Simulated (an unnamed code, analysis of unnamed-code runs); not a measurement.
# Migration in Al2ZnS4 (Fd-3m): V_Zn hop (4.3 Å), charge −2, part 3 of 3

Wanted: path and barrier of a jump of Zn in Al2ZnS4 (Fd-3m) at charge −2. The case: V_Zn hop (4.3 Å), in a cell of 56 host atoms with 1 Zn taken out.

unnamed code; plane-wave PAW DFT, PBEsol; nudged elastic band between two relaxed defect structures at fixed charge in a uniform background.

So far, barrier forward (eV): step 4 (nudged elastic band, charge −2) 0.730.

### Step 5. Single point at the start point, PBEsol, denser k-mesh

Three single points on a mesh of more k-points (start, top, end) test the sampling. The start is shown; top and end are run alike.

This step: plane-wave PAW DFT, PBEsol; single point of a defect supercell on a structure of the PBEsol path.

Contents of qm2.start.mesh/input.yaml:

```yaml
crystal:
  lattice:
    - [9.9740448, 0.0, 0.0]
    - [0.0, 9.9740448, 0.0]
    - [0.0, 0.0, 9.9740448]
  atoms:
    - { symbol: Al, position: [0.37439354, 0.37470568, 0.62526268] }
    - { symbol: Al, position: [0.38230491, 0.87530397, 0.12485792] }
[... 1 atom line left out ...]
    - { symbol: Al, position: [0.8749174, 0.87462364, 0.61720254] }
[... 1 atom line left out ...]
    - { symbol: Al, position: [0.38219795, 0.62503434, 0.37577033] }
    - { symbol: Al, position: [0.87437988, 0.11681999, 0.37458222] }
[... 3 atom lines left out ...]
    - { symbol: Al, position: [0.62454782, 0.11874183, 0.12467729] }
[... 10 atom lines left out ...]
    - { symbol: Zn, position: [0.50134376, -0.00299234, 0.49703058] }
[... 6 atom lines left out ...]
    - { symbol: S, position: [0.36284258, 0.86596024, 0.36593333] }
[... 5 atom lines left out ...]
    - { symbol: S, position: [0.88173061, 0.88180065, 0.38194154] }
[... 7 atom lines left out ...]
    - { symbol: S, position: [0.63346195, 0.86668652, 0.63667829] }
[... 2 atom lines left out ...]
    - { symbol: S, position: [0.63306222, 0.13667494, 0.36661156] }
[... 4 atom lines left out ...]
    - { symbol: S, position: [0.61746299, 0.88370299, 0.11740215] }
[... 3 atom lines left out ...]
    - { symbol: S, position: [0.61731227, 0.61762478, 0.38391715] }
total_charge: -2
basis:
  ecutwfc: 420
  xc_grid: 2
hamiltonian:
  xc: pbesol
kpoints:
  mp_grid: { grid: [2, 2, 2], shift: [0.5, 0.5, 0.5] }
scf:
  occupations: { method: fixed }
  max_iter: 120
output:
  forces: true
  eigenvalues: true
checkpoint:
  write: "../qm2.start.mesh.run"
  compress: false
  write_wavefunctions: false
  write_every: 100000
```

Launch:

```console
dft run input.yaml --threads 4 --pin off --max-ram 7536MiB --backend cpu --events-out ev --progress --plain --runs-dir out
```

Numbers of over 12 decimals in the logs are rounded to 6 here.

Output:

```text
[...]
Crystal: 55 atoms, lattice volume = 992.234 Å³
Basis set: ecut = 420 eV, 19381 PW (Γ), exchange–correlation on 144×144×144 points (8 copies of the dense FFT grid, shifted against one another)
Bands: 218, of which v1, the nominal top of the filled ones, is band 163 counted from 1 (162 counted from 0)
Symmetry: 1 space group operations
[...]
k-points: 4 of 8 (time reversal used)
[...]
SCF iter   1: F=—  HF=-59720.514279 eV  |F-HF|=—  |Δ(HF+E_count)|=         —  Δρ=1.94e-2  dr2=3.18e0  ethr=1.77e-3  ⟨swp⟩=5.0  Hψ=3093  notcnv=0  defer=208
[...]
SCF iter  10: F=-59719.552483 eV  HF=-59719.552483 eV  |F-HF|=1.24e-8  |Δ(HF+E_count)|=   1.76e-7  Δρ=1.40e-6  dr2=2.29e-8  ethr=3.07e-11  ⟨swp⟩=16.8  Hψ=4713  notcnv=0
SCF 1 converged in 10 iterations: F = -59719.552483 eV  dr2 = 2.29e-8
[...]
SCF converged after 10 iterations
Free energy (F): -59719.552483 eV
[...]
Internal energy: -59719.552483 eV  (E = F + TS)
E sigma→0 (E₀):  -59719.552483 eV
Fermi energy:    6.070275 eV
[...]
--- Forces (eV/Å), atoms counted from 1 ---
  atom   1  Al     0.01297505     0.00577673    -0.00093768
  atom   2  Al     0.01089275     0.00200798     0.00215842
  [... 1 atom left out ...]
  atom   4  Al    -0.01316464    -0.00210035    -0.00431345
  [... 1 atom left out ...]
  atom   6  Al     0.00975916    -0.00272898    -0.00467402
  atom   7  Al    -0.00133897     0.01259688     0.00308956
  [... 14 atoms left out ...]
  atom  22  Zn     0.02240038     0.02597310     0.03200593
  [... 6 atoms left out ...]
  atom  29  S     -0.00201801     0.01362699     0.01487256
  [... 5 atoms left out ...]
  atom  35  S      0.00775851     0.00565950     0.00997366
  [... 7 atoms left out ...]
  atom  43  S     -0.00940883    -0.03355081    -0.00586254
  [... 2 atoms left out ...]
  atom  46  S     -0.00125020    -0.00510804    -0.03104996
  [... 4 atoms left out ...]
  atom  51  S     -0.00520886    -0.03495854    -0.00223783
  [... 3 atoms left out ...]
  atom  55  S     -0.00610185    -0.01300760    -0.03535657
  max |Σ_I F_I| component: 8.67e-7 eV/Å
--- Band table (eV) ---
[...]
[... further k-points left out ...]
```

The job ended after 39 s (4 threads of Arm Neoverse V1, shared host; peak memory 3.7 GiB).

Read from the output:

```yaml
free_energy: -59719.5525 eV
```

### Step 6. Barrier from single points, PBEsol, denser k-mesh

Analysis of the runs above: barrier from PBEsol single points on the PBEsol path.

It gives:

| Quantity | Value |
| --- | --- |
| barrier forward | 0.7551 eV |
| barrier backward | 0.7558 eV |
| end less start | -6.32e-4 eV |

This gives 0.755 eV against the band's 0.730 eV (backward 0.756 against 0.731 eV). This mesh holds only the band's own point and its sign variants, so it tests the average over those and no finer sampling.

### Step 7. Single point at the start point, LDA

Three single points with LDA show how much the barrier depends on that choice; lattice and path are kept. The start is shown; top and end are run alike.

This step: plane-wave PAW DFT, LDA; single point of a defect supercell on a structure of the PBEsol path.

qm2.start.lda/input.yaml, as its differences from qm2.start.mesh/input.yaml of step 5:

```diff
@@ -34,5 +34,5 @@
 hamiltonian:
-  xc: pbesol
+  xc: lda
 kpoints:
-  mp_grid: { grid: [2, 2, 2], shift: [0.5, 0.5, 0.5] }
+  mp_grid: { grid: [1, 1, 1], shift: [0.25, 0.25, 0.25] }
 scf:
@@ -44,3 +44,3 @@
 checkpoint:
-  write: "../qm2.start.mesh.run"
+  write: "../qm2.start.lda.run"
   compress: false
```

Output:

```text
[...]
Crystal: 55 atoms, lattice volume = 992.234 Å³
Basis set: ecut = 420 eV, 19381 PW (Γ), exchange–correlation on 144×144×144 points (8 copies of the dense FFT grid, shifted against one another)
Bands: 218, of which v1, the nominal top of the filled ones, is band 163 counted from 1 (162 counted from 0)
Symmetry: 1 space group operations
[...]
k-points: 1
[...]
SCF iter   1: F=—  HF=-58800.970998 eV  |F-HF|=—  |Δ(HF+E_count)|=         —  Δρ=1.98e-2  dr2=3.00e0  ethr=1.77e-3  ⟨swp⟩=5.0  Hψ=766  notcnv=0  defer=52
[...]
SCF iter  10: F=-58800.044055 eV  HF=-58800.044055 eV  |F-HF|=1.24e-9  |Δ(HF+E_count)|=   4.95e-9  Δρ=1.13e-6  dr2=1.32e-8  ethr=3.07e-11  ⟨swp⟩=15.0  Hψ=1186  notcnv=0
SCF 1 converged in 10 iterations: F = -58800.044055 eV  dr2 = 1.32e-8
[...]
SCF converged after 10 iterations
Free energy (F): -58800.044055 eV
[...]
Internal energy: -58800.044055 eV  (E = F + TS)
E sigma→0 (E₀):  -58800.044055 eV
Fermi energy:    5.922243 eV
[...]
--- Forces (eV/Å), atoms counted from 1 ---
  atom   1  Al     0.00718202     0.00009078    -0.00805309
  atom   2  Al     0.01851441     0.00138210    -0.00093417
  [... 1 atom left out ...]
  atom   4  Al    -0.01476994    -0.00404402    -0.02374240
  [... 1 atom left out ...]
  atom   6  Al     0.01740777    -0.00556880    -0.00501291
  atom   7  Al    -0.00344645    -0.00759805     0.00070674
  [... 14 atoms left out ...]
  atom  22  Zn    -0.00571582     0.00253101     0.00764668
  [... 6 atoms left out ...]
  atom  29  S      0.01059591    -0.00525532    -0.00343294
  [... 5 atoms left out ...]
  atom  35  S      0.08320945     0.08113520     0.08430005
  [... 7 atoms left out ...]
  atom  43  S      0.00528071    -0.00473049    -0.00949112
  [... 2 atoms left out ...]
  atom  46  S      0.01352094    -0.01002014    -0.00216639
  [... 4 atoms left out ...]
  atom  51  S     -0.08484619     0.08338946    -0.08196576
  [... 3 atoms left out ...]
  atom  55  S     -0.08581853    -0.09241259     0.08294724
  max |Σ_I F_I| component: 8.64e-7 eV/Å
--- Band table (eV) ---
[...]
```

Wall time 11 s (4 threads); peak memory 1.4 GiB; 42 s of CPU time.

Read from the output:

| Quantity | Value |
| --- | --- |
| free energy | -58800.0441 eV |

### Step 8. Barrier from single points, LDA

Analysis of the runs above: barrier from LDA single points on the PBEsol path.

It gives:

```
barrier forward  : 0.7978 eV
barrier backward : 0.7964 eV
end less start   : 0.001397 eV
```

This gives 0.798 eV against the band's 0.730 eV.

### Step 9. Saddle search from image 4

A minimum-mode search from an image of the band needs no end points, and checks the top by another method.

This step: plane-wave PAW DFT, PBEsol; minimum-mode saddle search in a defect supercell, started from an image of the band.

Contents of qm2.saddle/input.yaml:

```yaml
crystal:
  lattice:
    - [9.9740448, 0.0, 0.0]
    - [0.0, 9.9740448, 0.0]
    - [0.0, 0.0, 9.9740448]
  atoms:
    - { symbol: Al, position: [0.37397142, 0.36713519, 0.62543306] }
    - { symbol: Al, position: [0.37611175, 0.87559213, 0.12854941] }
    - { symbol: Al, position: [0.87654235, 0.38203514, 0.1237006] }
    - { symbol: Al, position: [0.87139441, 0.87487775, 0.62356023] }
    - { symbol: Al, position: [0.37396721, 0.12537233, 0.86713794] }
    - { symbol: Al, position: [0.37613335, 0.62856811, 0.37563749] }
    - { symbol: Al, position: [0.87143592, 0.1235395, 0.37489053] }
    - { symbol: Al, position: [0.87652817, 0.62367055, 0.88202577] }
    - { symbol: Al, position: [0.13152212, 0.12548722, 0.62553998] }
    - { symbol: Al, position: [0.11886666, 0.62372813, 0.12377405] }
    - { symbol: Al, position: [0.62458625, 0.12430145, 0.12751825] }
    - { symbol: Al, position: [0.62456491, 0.62757512, 0.62429276] }
    - { symbol: Al, position: [0.12523974, 0.37463107, 0.87466982] }
    - { symbol: Al, position: [0.13294982, 0.87454569, 0.37459169] }
    - { symbol: Al, position: [0.62534293, 0.3671012, 0.37434998] }
    - { symbol: Al, position: [0.62539728, 0.87424247, 0.86709384] }
    - { symbol: Zn, position: [0.25282779, 0.24794064, 0.25097583] }
    - { symbol: Zn, position: [0.25280301, 0.75094117, 0.74803071] }
    - { symbol: Zn, position: [0.75030972, 0.24820957, 0.74829171] }
    - { symbol: Zn, position: [-0.00274923, -0.00013639, 0.00163246] }
    - { symbol: Zn, position: [-0.002779, 0.50156361, 0.49988639] }
    - { symbol: Zn, position: [0.64976757, -0.15019538, 0.34975687] }
    - { symbol: Zn, position: [0.49843688, 0.5013395, 0.00144603] }
    - { symbol: S, position: [0.38248509, 0.11717868, 0.11236243] }
    - { symbol: S, position: [0.38244168, 0.61236211, 0.61726185] }
    - { symbol: S, position: [0.8866167, 0.11676007, 0.61679743] }
    - { symbol: S, position: [0.88340558, 0.61758832, 0.11758649] }
    - { symbol: S, position: [0.36588442, 0.36684709, 0.86687925] }
    - { symbol: S, position: [0.37386325, 0.86648597, 0.36650547] }
    - { symbol: S, position: [0.86600961, 0.36583189, 0.36538468] }
    - { symbol: S, position: [0.86607399, 0.86535797, 0.86588766] }
    - { symbol: S, position: [0.38513539, 0.38431149, 0.38382044] }
    - { symbol: S, position: [0.38516767, 0.88380238, 0.88435159] }
    - { symbol: S, position: [0.88444615, 0.38247486, 0.88248792] }
    - { symbol: S, position: [0.88155288, 0.88471796, 0.38474548] }
    - { symbol: S, position: [0.36660527, 0.13199142, 0.63199181] }
    - { symbol: S, position: [0.36349497, 0.63328347, 0.13331273] }
    - { symbol: S, position: [0.86709232, 0.13704328, 0.13282862] }
    - { symbol: S, position: [0.86709204, 0.63280069, 0.63701639] }
    - { symbol: S, position: [0.13242487, 0.36735332, 0.63339671] }
    - { symbol: S, position: [0.13412947, 0.86613514, 0.13386878] }
    - { symbol: S, position: [0.63418332, 0.36663603, 0.13352072] }
    - { symbol: S, position: [0.63361668, 0.8654638, 0.62678221] }
    - { symbol: S, position: [0.1324395, 0.13336233, 0.86737176] }
    - { symbol: S, position: [0.13414418, 0.63383133, 0.36617446] }
    - { symbol: S, position: [0.63365136, 0.1266329, 0.36543655] }
    - { symbol: S, position: [0.63416779, 0.63340778, 0.86667528] }
    - { symbol: S, position: [0.11783763, 0.3820958, 0.11606887] }
    - { symbol: S, position: [0.11540515, 0.88322618, 0.61481376] }
    - { symbol: S, position: [0.61620085, 0.38339724, 0.61494243] }
    - { symbol: S, position: [0.61466809, 0.88518806, 0.11795725] }
    - { symbol: S, position: [0.11543114, 0.11479885, 0.38327461] }
    - { symbol: S, position: [0.11783706, 0.61601507, 0.88211397] }
    - { symbol: S, position: [0.61615661, 0.11488322, 0.88343388] }
    - { symbol: S, position: [0.61468625, 0.61805308, 0.38519452] }
total_charge: -2
basis:
  ecutwfc: 420
  xc_grid: 2
hamiltonian:
  xc: pbesol
kpoints:
  mp_grid: { grid: [1, 1, 1], shift: [0.25, 0.25, 0.25] }
scf:
  occupations: { method: fixed }
  max_iter: 120
output:
  forces: true
saddle:
  mode_guess:
    - [0.0049, -0.003, -0.0046]
    - [-0.0343, 0.0051, 0.0233]
[... 1 atom line left out ...]
    - [-0.0217, 0.0048, 0.0349]
[... 1 atom line left out ...]
    - [-0.0344, 0.0237, 0.005]
    - [-0.0214, 0.0352, 0.0045]
[... 4 atom lines left out ...]
    - [-0.0046, 0.0203, 0.0314]
[... 9 atom lines left out ...]
    - [0.561, -0.5604, -0.5581]
[... 6 atom lines left out ...]
    - [0.0008, 0.0098, 0.0095]
[... 5 atom lines left out ...]
    - [0.0721, 0.0273, 0.0267]
[... 7 atom lines left out ...]
    - [-0.0096, 0.0044, -0.0017]
[... 2 atom lines left out ...]
    - [-0.0093, -0.0023, 0.0039]
[... 4 atom lines left out ...]
    - [-0.0257, 0.0193, -0.063]
[... 3 atom lines left out ...]
    - [-0.0257, -0.0628, 0.0187]
  f_tol: 0.05
  max_steps: 30
  order_check: false
  dr2_threshold: 1.0e-08
```

Output:

```text
[...]
Warning: saddle: disabling space-group detection — the unstable mode generally breaks the start geometry's symmetry, and a symmetrised force would hide it, so no spatial operation reduces the k-mesh or symmetrises the density; [...]
[...]
saddle search: every force call converges dr2 to 1.0e-8 eV
Crystal: 55 atoms, lattice volume = 992.234 Å³
Basis set: ecut = 420 eV, 19381 PW (Γ), exchange–correlation on 144×144×144 points (8 copies of the dense FFT grid, shifted against one another)
Bands: 218, of which v1, the nominal top of the filled ones, is band 163 counted from 1 (162 counted from 0)
Symmetry: 1 space group operations
k-points: 1
[...]
SCF iter   1: F=—  HF=-59719.744788 eV  |F-HF|=—  |Δ(HF+E_count)|=         —  Δρ=1.92e-2  dr2=2.96e0  ethr=1.77e-3  ⟨swp⟩=5.0  Hψ=698  notcnv=0  defer=52
[...]
- { symbol: S, position: [0.382519, 0.612338, 0.617193] }
    - { symbol: S, position: [0.886614, 0.116745, 0.616776] }
    - { symbol: S, position: [0.883377, 0.617595, 0.117627] }
    - { symbol: S, position: [0.365860, 0.366854, 0.866886] }
    - { symbol: S, position: [0.373909, 0.866399, 0.366429] }
    - { symbol: S, position: [0.866049, 0.365815, 0.365401] }
    - { symbol: S, position: [0.866051, 0.865369, 0.865847] }
[...]
- { symbol: S, position: [0.115476, 0.114810, 0.383225] }
    - { symbol: S, position: [0.117783, 0.616031, 0.882162] }
    - { symbol: S, position: [0.616205, 0.114914, 0.883390] }
    - { symbol: S, position: [0.614726, 0.618021, 0.385159] }
  unstable mode:
  mode_guess:
    - [-0.00458237, 0.00618992, 0.00441111]
    - [-0.05165578, 0.01615853, 0.03325289]
    - [-0.00832783, 0.00510483, 0.00773969]
    - [-0.03108023, 0.01581304, 0.05139088]
    - [-0.00453848, 0.00441379, 0.00604745]
[...]
- [-0.01740063, 0.00843094, 0.00683309]
    - [-0.01119381, 0.00754114, 0.01167478]
    - [-0.00622611, 0.00462239, 0.01777666]
    - [-0.04518197, -0.06754043, 0.03695723]
[key lines of the parts left out:]
SCF converged after 7 iterations
Free energy (F): -59718.829097 eV
Fermi energy:    6.089172 eV
```

Elapsed: 3.1 min, on 4 threads; peak memory 1.4 GiB; 12 min of CPU time.

Read from the output:

| Property | Result |
| --- | --- |
| free energy | -59718.8291 eV |
| barrier forward | 0.7303 eV |
| barrier of band | 0.7303 eV |

This gives 0.730 eV against the band's 0.730 eV: both methods end at the same energy.

### Step 10. Summary of results

```json
{"barrier forward": "0.73 eV", "barrier backward": "0.73 eV", "end less start": "0.00 eV", "hop length": "4.24 Å", "band iterations, as the log counts them": "7", "barrier from single points, PBEsol, denser k-mesh": "0.76 eV", "barrier from single points, LDA": "0.80 eV", "saddle search from image 4": "0.73 eV"}
```

What this shows: The top of the band lies 0.73 eV above the start and 0.73 eV above the end, which are alike in energy and neighbours. With an assumed prefactor of 1e13 per second it gives one hop a second along this one path at about 280 K; whether such hops link up through the crystal wasn't checked. Across functionals on this path (PBEsol 0.730 and LDA 0.798 eV) the forward values spread by 0.067 eV. No image-charge correction is applied; it largely cancels along a path if the charge stays localised alike. What this leaves open: one k-point off the zone centre stands for the whole zone.

[Logs are printed without paths, hosts, clocks, repeated set-up lines and the standing remarks that a program may print on its own settings, such as how far it seeks lower states.]

[Hosts, paths, dates, database ids (printed as entryN), source tags and the programs' standing remarks are cut or masked in the printed files.]
